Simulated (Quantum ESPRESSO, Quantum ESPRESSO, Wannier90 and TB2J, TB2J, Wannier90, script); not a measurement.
## MnAu2: a test of exchange couplings that could not be completed

Aim: exchange couplings of MnAu2 from a Wannier model, and a test of them on the energies of other orders.

Calculated with Quantum ESPRESSO, Wannier90 and TB2J; PBE, plane waves, collinear spins.

The database entry behind the starting cell differs from later determinations by our own check (an axis about 1.9 % short against later determinations), so it need not match the best structure at ambient conditions.

### Step 1. The starting structure

The structure is tetragonal, space group I4/mmm (No. 139). Conventional cell: a = 3.363 Å, b = 3.363 Å, c = 8.592 Å, α = 90.00°, β = 90.00°, γ = 90.00°. Nearest to Mn lie 10 Au at 2.70 to 3.01 Å. Au has 5 Au at 2.58 to 2.93 Å and 5 Mn at 2.70 to 3.01 Å nearest. Farther neighbours are not listed.

The cell is taken from the Crystallography Open Database. 

### Step 2. The magnetic state

Isotropic couplings come from the two spin channels of a collinear state, so this run has no spin–orbit coupling. It also sets the energy scale for the windows.

Starting order: parallel moments.

Input file scf.in:

```
&control
  calculation = 'scf', prefix = 'w', outdir = './tmp', pseudo_dir = './pseudo'
/
&system
  ibrav = 0, nat = 3, ntyp = 2
  ecutwfc = 72
  occupations = 'smearing', smearing = 'fd', degauss = 0.003675
  nbnd = 42
  nspin = 2
  starting_magnetization(1) = 0.350
/
&electrons
  conv_thr = 1e-09, mixing_beta = 0.4, mixing_mode = 'plain', electron_maxstep = 100
/
CELL_PARAMETERS angstrom
 -1.68150000 1.68150000 4.29600000
 1.68150000 -1.68150000 4.29600000
 1.68150000 1.68150000 -4.29600000
ATOMIC_SPECIES
 Mn 1.0 Mn.upf
 Au 1.0 Au.upf
ATOMIC_POSITIONS crystal
 Mn 0.00000000 0.00000000 0.00000000
 Au 0.35000000 0.35000000 0.00000000
 Au 0.65000000 0.65000000 0.00000000
K_POINTS automatic
 7 7 7 0 0 0
```

Started as:

```bash
> OMP_NUM_THREADS=1 mpirun -n 4 pw.x -nk 4 -in scf.in > scf.out
```

Numbers of over 12 decimals in the logs are rounded to 6 here.

The log of the run:

```text
[excerpt: banner, timings and solver notes left out]
Program PWSCF v.7.5 starts
     bravais-lattice index     =            0
     lattice parameter (alat)  =       9.2790  a.u.
     unit-cell volume          =     327.8798 (a.u.)^3
     number of atoms/cell      =            3
     number of atomic types    =            2
     number of electrons       =        53.00
     number of Kohn-Sham states=           42
     kinetic-energy cutoff     =      72.0000  Ry
     charge density cutoff     =     288.0000  Ry
     scf convergence threshold =      1.0E-09
     mixing beta               =       0.4000
     number of iterations used =            8  plain     mixing
     Exchange-correlation= PBE
                           (   1   4   3   4   0   0   0)
     celldm(1)=   9.279017  celldm(2)=   0.000000  celldm(3)=   0.000000
     celldm(4)=   0.000000  celldm(5)=   0.000000  celldm(6)=   0.000000
     crystal axes: (cart. coord. in units of alat)
               a(1) = (  -0.342447   0.342447   0.874906 )
               a(2) = (   0.342447  -0.342447   0.874906 )
               a(3) = (   0.342447   0.342447  -0.874906 )
     reciprocal axes: (cart. coord. in units 2 pi/alat)
               b(1) = (  0.000000  1.460079  0.571490 )
               b(2) = (  1.460079  0.000000  0.571490 )
               b(3) = (  1.460079  1.460079  0.000000 )
     PseudoPot. # 1 for Mn read from file:
     ./pseudo/Mn.upf
     Pseudo is Norm-conserving + core correction, Zval = 15.0
     Generated using ONCVPSP code by D. R. Hamann
     PseudoPot. # 2 for Au read from file:
     ./pseudo/Au.upf
     Pseudo is Norm-conserving + core correction, Zval = 19.0
     Generated using ONCVPSP code by D. R. Hamann
     atomic species   valence    mass     pseudopotential
     Mn               15.00     1.00000     Mn( 1.00)
     Au               19.00     1.00000     Au( 1.00)
     Starting magnetic structure
     atomic species   magnetization
     Mn              0.350
     Au              0.000
     16 Sym. Ops., with inversion, found
   Cartesian axes
     site n.     atom                  positions (alat units)
         1        Mn     tau(   1) = (   0.0000000   0.0000000   0.0000000  )
         2        Au     tau(   2) = (  -0.0000000  -0.0000000   0.6124339  )
         3        Au     tau(   3) = (  -0.0000000  -0.0000000   1.1373772  )
[... cut ...]
   -86.7600 -86.7526 -58.1474 -38.2319 -38.1104 -38.0843 -38.0833 -38.0417
   -38.0292 -26.7859 -26.7783 -26.7620  12.4326  12.7746  12.8586  13.4780
    13.6650  14.1777  14.6268  15.2877  15.7692  16.2087  16.4238  16.9840
    19.5723  20.3799  20.6644  20.7763  21.1561  21.6574  25.3890  29.6599
    30.7230  32.3762  32.5168  32.8946  33.3192  33.3895  34.3765  35.8748
    37.6778  38.8018
          k =-0.0000-0.0000 0.4898 (  3338 PWs)   bands (ev):
   -86.7595 -86.7535 -58.1481 -38.2199 -38.1041 -38.1041 -38.0605 -38.0349
   -38.0349 -26.7749 -26.7749 -26.7635  11.4690  12.4003  12.8482  12.8662
    13.8540  13.8540  14.8264  15.0116  15.5078  16.2126  16.2126  17.0176
    20.2856  20.6968  20.6968  20.9754  21.1307  24.5094  24.5094  29.2199
    30.4694  32.8442  33.3694  34.8748  34.9737  34.9737  36.4922  36.8902
    37.9690  38.6392
          k =-0.0000 1.2515-0.0000 (  3362 PWs)   bands (ev):
   -86.7592 -86.7537 -58.1479 -38.2207 -38.1035 -38.1020 -38.0687 -38.0364
   -38.0323 -26.7786 -26.7750 -26.7631  12.0454  12.3196  12.5746  13.0335
    13.7400  14.1234  14.6443  15.0748  15.4907  16.2987  16.4043  16.9178
    20.3119  20.6998  20.7610  20.8198  20.8575  22.7963  25.3124  30.5104
    30.9577  32.7508  32.7974  33.7600  34.9288  35.5057  35.7659  36.0531
    37.7288  39.2032
     the Fermi energy is    19.2622 ev
!    total energy              =    -810.63508093 Ry
     estimated scf accuracy    <          1.2E-10 Ry
     smearing contrib. (-TS)   =      -0.00029145 Ry
     internal energy E=F+TS    =    -810.63478948 Ry
     The total energy is F=E-TS. E is the sum of the following terms:
     one-electron contribution =    -264.04852599 Ry
     hartree contribution      =     161.35903086 Ry
     xc contribution           =    -140.99732970 Ry
     ewald contribution        =    -566.94796466 Ry
     total magnetization       =     4.05 Bohr mag/cell
     absolute magnetization    =     4.32 Bohr mag/cell
     convergence has been achieved in  12 iterations
     XML data file, charge density, pseudopotentials, collected wavefunctions
     Called by init_run:
     Called by electrons:
     Called by c_bands:
     Called by *egterg:
     Called by h_psi:
                                        0.00s GPU  (     817 calls)
     General routines
     Parallel routines
=------------------------------------------------------------------------------=
   JOB DONE.
=------------------------------------------------------------------------------=
=------------------------------------------------------------------------------=
   JOB DONE.
=------------------------------------------------------------------------------=
```

Run time: 94 s. Hardware: 4 MPI ranks of Arm Neoverse V2, shared host; 6.2 min of CPU time.

Numbers from this step:

```
Fermi energy           : 19.26 eV
magnetization          : 4.05 μB
absolute magnetization : 4.32 μB
```

Spin moment in the sphere by atom:

```csv
atom,spin moment in the sphere (μB)
Mn1,3.85
Au2,0.08
Au3,0.08
```

The run ends ferromagnetic, in the typed pattern.

### Step 3. Non-self-consistent run

This interface needs every point of a uniform mesh, without symmetry, and many empty states for the outer window.

Input file nscf.in:

```
&control
  calculation = 'nscf', prefix = 'w', outdir = './tmp', pseudo_dir = './pseudo', verbosity = 'low'
/
&system
  ibrav = 0, nat = 3, ntyp = 2
  ecutwfc = 72
  occupations = 'smearing', smearing = 'fd', degauss = 0.003675
  nbnd = 68
  nspin = 2
  starting_magnetization(1) = 0.350
  nosym = .true., noinv = .true.
/
&electrons
  conv_thr = 1e-09, mixing_beta = 0.4, mixing_mode = 'plain', electron_maxstep = 100, diago_full_acc = .true.
/
CELL_PARAMETERS angstrom
 -1.68150000 1.68150000 4.29600000
 1.68150000 -1.68150000 4.29600000
 1.68150000 1.68150000 -4.29600000
ATOMIC_SPECIES
 Mn 1.0 Mn.upf
 Au 1.0 Au.upf
ATOMIC_POSITIONS crystal
 Mn 0.00000000 0.00000000 0.00000000
 Au 0.35000000 0.35000000 0.00000000
 Au 0.65000000 0.65000000 0.00000000
K_POINTS crystal
125
 0.0000000000 0.0000000000 0.0000000000 0.00800000
 0.0000000000 0.0000000000 0.2000000000 0.00800000
 0.0000000000 0.0000000000 0.4000000000 0.00800000
 ... (the rest of the uniform mesh)
```

Started as:

```bash
> OMP_NUM_THREADS=1 mpirun -n 4 pw.x -nk 4 -in nscf.in > nscf.out
```

The log of the run:

```text
[excerpt: banner, timings and solver notes left out]
[banner, memory and clock lines left out]
     bravais-lattice index     =            0
     lattice parameter (alat)  =       9.2790  a.u.
     unit-cell volume          =     327.8798 (a.u.)^3
     number of atoms/cell      =            3
     number of atomic types    =            2
     number of electrons       =        53.00
     number of Kohn-Sham states=           68
     kinetic-energy cutoff     =      72.0000  Ry
     charge density cutoff     =     288.0000  Ry
[...]
new r_m :   0.2165 (alat units)  2.0093 (a.u.) for type    2
     The potential is recalculated from file :
     ./tmp/w.save/charge-density
     Starting wfcs are   30 randomized atomic wfcs +   38 random wfcs
     Band Structure Calculation
     End of band structure calculation
     Number of k-points >= 100: set verbosity='high' to print the bands.
     the Fermi energy is    19.1714 ev
     (compare with:    19.2622 eV, computed in scf)
     XML data file, pseudopotentials, collected wavefunctions
                                        0.00s GPU  (    2294 calls)
                                        0.00s GPU  (    2294 calls)
```

Run time: 5 min. Hardware: 4 MPI ranks; 20 min of CPU time.

### Step 4. The interface to Wannier90, spin up

Overlaps and projections are written for Wannier90; the same call with spin_component = 'down' serves the other channel.

Input file pw2wan.in:

```
&inputpp
  outdir = './tmp', prefix = 'w', seedname = 'w_up'
  write_mmn = .true., write_amn = .true., spin_component = 'up'
/
```

Started as:

```bash
> OMP_NUM_THREADS=1 mpirun -n 4 pw2wannier90.x -in pw2wan.in > pw2wannier90_up.out
```

The log of the run:

```text
[excerpt: banner, timings and solver notes left out]
[banner, memory and clock lines left out]
     Reading nscf_save data
     ./tmp/w.save/
     IMPORTANT: XC functional enforced from input :
     Exchange-correlation= PBE
                           (   1   4   3   4   0   0   0)
     Any further DFT definition will be discarded
     Please, verify this is what you really want
     Reading collected, re-writing distributed wavefunctions
      Spin CASE ( up )
  Wannier mode is: standalone
  -----------------
  *** Reading nnkp
  -----------------
[...]
[... cut ...]
    0.000000    0.000000    1.137377  2  4  1    1.000000
    0.000000    0.000000    1.137377  2  5  1    1.000000
  Reading data about k-point neighbours
  All neighbours are found
  Opening pp-files
  *** Compute  A projections
  Number of local k points =      250
  AMN calculated
  ---------------
  *** Compute  M
  ---------------
  Number of local k points =      250
  MMN calculated
  *** Orbital terms are not computed
  *** SHC terms are not computed
  ----------------
  *** Write bands
  ----------------
  *** Plot info is not printed
  *** Parity info is not printed
  ------------
  *** Stop pp
  ------------
     Internal routines:
     Internal routines:
```

Wall time 51 s (4 MPI ranks).

### Step 5. A changed input

This run tests a mistake that is easy to make.

Input file w_up.win:

```
num_wann = 27
num_bands = 56
exclude_bands = 1-12
dis_win_max = 20.26
dis_froz_max = 19.26
dis_num_iter = 100
dis_conv_tol = 1e-7
dis_mix_ratio = 0.8
num_iter = 0
conv_tol = 1e-6
conv_window = 4
num_print_cycles = 50
guiding_centres = true
write_hr = true
write_xyz = true
begin projections
f=0.000000,0.000000,0.000000:s;p;d
f=0.350000,0.350000,0.000000:s;p;d
f=0.650000,0.650000,0.000000:s;p;d
end projections
begin unit_cell_cart
ang
 -1.68150000 1.68150000 4.29600000
 1.68150000 -1.68150000 4.29600000
 1.68150000 1.68150000 -4.29600000
end unit_cell_cart
begin atoms_frac
Mn 0.00000000 0.00000000 0.00000000
Au 0.35000000 0.35000000 0.00000000
Au 0.65000000 0.65000000 0.00000000
end atoms_frac
mp_grid = 5 5 5
begin kpoints
 0.0000000000 0.0000000000 0.0000000000
 0.0000000000 0.0000000000 0.2000000000
 0.0000000000 0.0000000000 0.4000000000
 ... (the rest of the uniform mesh)
end kpoints
```

Started as:

```bash
> OMP_NUM_THREADS=1 wannier90.x w_up > wannier90_bad.out
```

The log of the run:

```text
[excerpt: banners, tables of k-points and intermediate centres left out]
                                    SYSTEM
                                    ------
                              Lattice Vectors (Ang)
                    a_1    -1.681500   1.681500   4.296000
                    a_2     1.681500  -1.681500   4.296000
                    a_3     1.681500   1.681500  -4.296000
                   Unit Cell Volume:      48.58677  (Ang^3)
                        Reciprocal-Space Vectors (Ang^-1)
                    b_1    -0.000000   1.868327   0.731283
[...]
*------------------------------- DISENTANGLE --------------------------------*
 +----------------------------------------------------------------------------+
 |                              Energy  Windows                               |
 |                              ---------------                               |
 |                   Outer:    9.57153  to   20.26000  (eV)                   |
 |                   Inner:    9.57153  to   19.26000  (eV)                   |
 +----------------------------------------------------------------------------+
 Error at k-point    1 ndimwin 16 num_wann 27
 Exiting.......
 dis_windows: Energy window contains fewer states than number of target WFs
 (rank: 0)
```

The run ended with an error.

The program's message: “dis_windows: Energy window contains fewer states than number of target WFs”

The fault put into the input: an outer window too narrow for the functions.

The subspace is picked from the outer window, which must hold at least as many states as functions at every k-point. Its top has to go up.

### Step 6. Wannier90, spin up

The subspace is chosen for smoothness across the zone with the frozen states kept; with no localisation steps the functions are the projections of the trial orbitals on that subspace.

w_up.win, as its differences from that of step 5:

```diff
@@ -3,4 +3,4 @@
 exclude_bands = 1-12
-dis_win_max = 20.26
-dis_froz_max = 19.26
+dis_win_max = 59.67
+dis_froz_max = 21.26
 dis_num_iter = 100
```

Started as:

```bash
> OMP_NUM_THREADS=1 mpirun -n 4 wannier90.x w_up > wannier90_up.out
```

The log of the run:

```text
[excerpt: banners, tables of k-points and intermediate centres left out]
                                    SYSTEM
                                    ------
                              Lattice Vectors (Ang)
                    a_1    -1.681500   1.681500   4.296000
                    a_2     1.681500  -1.681500   4.296000
                    a_3     1.681500   1.681500  -4.296000
                   Unit Cell Volume:      48.58677  (Ang^3)
                        Reciprocal-Space Vectors (Ang^-1)
                    b_1    -0.000000   1.868327   0.731283
[...]
 All done: wannier90 exiting
```

Wannier90's subspace iteration was stopped at its cap, which is common practice; the check of the interpolation is the first test of the model.

This step gave:

```
gauge-invariant spread : 19.43 Å²
diagonal spread        : 0.001508 Å²
off-diagonal spread    : 14.52 Å²
total spread           : 33.95 Å²
```

Interpolated by postw90 (geninterp) along a path through the zone, the model misses the run's bands near the Fermi energy by 25 meV r.m.s. (84 meV at most).

### Step 7. Wannier90, spin down

w_dn.win is the same file as w_up.win; the overlaps are those of the other spin channel.

Started as:

```bash
> OMP_NUM_THREADS=1 mpirun -n 4 wannier90.x w_dn > wannier90_dn.out
```

The log of the run:

```text
[excerpt: banners, tables of k-points and intermediate centres left out]
                                    SYSTEM
                                    ------
                              Lattice Vectors (Ang)
                    a_1    -1.681500   1.681500   4.296000
                    a_2     1.681500  -1.681500   4.296000
                    a_3     1.681500   1.681500  -4.296000
                   Unit Cell Volume:      48.58677  (Ang^3)
                        Reciprocal-Space Vectors (Ang^-1)
                    b_1    -0.000000   1.868327   0.731283
[...]
 All done: wannier90 exiting
```

Hardware: 4 MPI ranks.

Numbers from this step:

```
gauge-invariant spread : 19.90 Å²
diagonal spread        : 0.001054 Å²
off-diagonal spread    : 14.94 Å²
total spread           : 34.84 Å²
```

Interpolated by postw90 (geninterp) along a path through the zone, the model misses the run's bands near the Fermi energy by 16 meV r.m.s. (72 meV at most).

### Step 8. Couplings by TB2J

Started as:

```bash
> OMP_NUM_THREADS=1 wann2J.py --posfile POSCAR --efermi 19.2622 --kmesh 9 9 9 --elements Mn --prefix_up w_up --prefix_down w_dn --emin -10.9 --nz 60 --rcut 8 --np 1 --output_path TB2J_results > tb2j.out
```

The log of the run:

```text
TB2J version 0.9.22
Copyright (C) 2018-2026  TB2J group.
This software is distributed with the 2-Clause BSD License, without any warranty. For more details, see the LICENSE file delivered with this software.
Reading atomic structure from file ./POSCAR.
Reading Wannier90 hamiltonian: spin up.
Reading Wannier90 hamiltonian: spin down.
Starting to calculate exchange.
Using CPU for calculation.
starting to prepare eigenvalues and eigenvectors for 729 k-points...
Finished preparing eigenvalues and eigenvectors.
starting to prepare eigenvalues and eigenvectors for 729 k-points...
Finished preparing eigenvalues and eigenvectors.
A gap is found at -10.194584, set emin to it.
Green's function Calculation started.
All calculation finished. The results are in TB2J_results directory.
```

The first shells as TB2J gives them (meV; mean, least and largest), not tested:

```csv
pair,distance (Å),pairs,mean,least,largest
Mn-Mn,3.363,4,9.29,9.29,9.29
Mn-Mn,4.756,4,0.383,0.383,0.383
Mn-Mn,4.910,8,4.17,4.17,4.17
Mn-Mn,6.726,4,-0.241,-0.241,-0.241
Mn-Mn,6.836,16,0.502,0.502,0.502
```

(Continued in part 2 of 2.)

[Logs and program files are shortened in this print: banners, set-up blocks, solver, clock and traceback lines can be left out without a mark of their own.]

[Logs are printed without paths, hosts, clocks, repeated set-up lines and the standing remarks that a program may print on its own settings, such as how far it seeks lower states.]

[Hosts, paths, dates, database ids (printed as entryN), source tags and the programs' standing remarks are cut or masked in the printed files.]

[Where a cell is said to come from a database of computed structures, the database is the Materials Project.]

[Lattice constants of own cells that a recipe calls measured were typed without a cited source.]
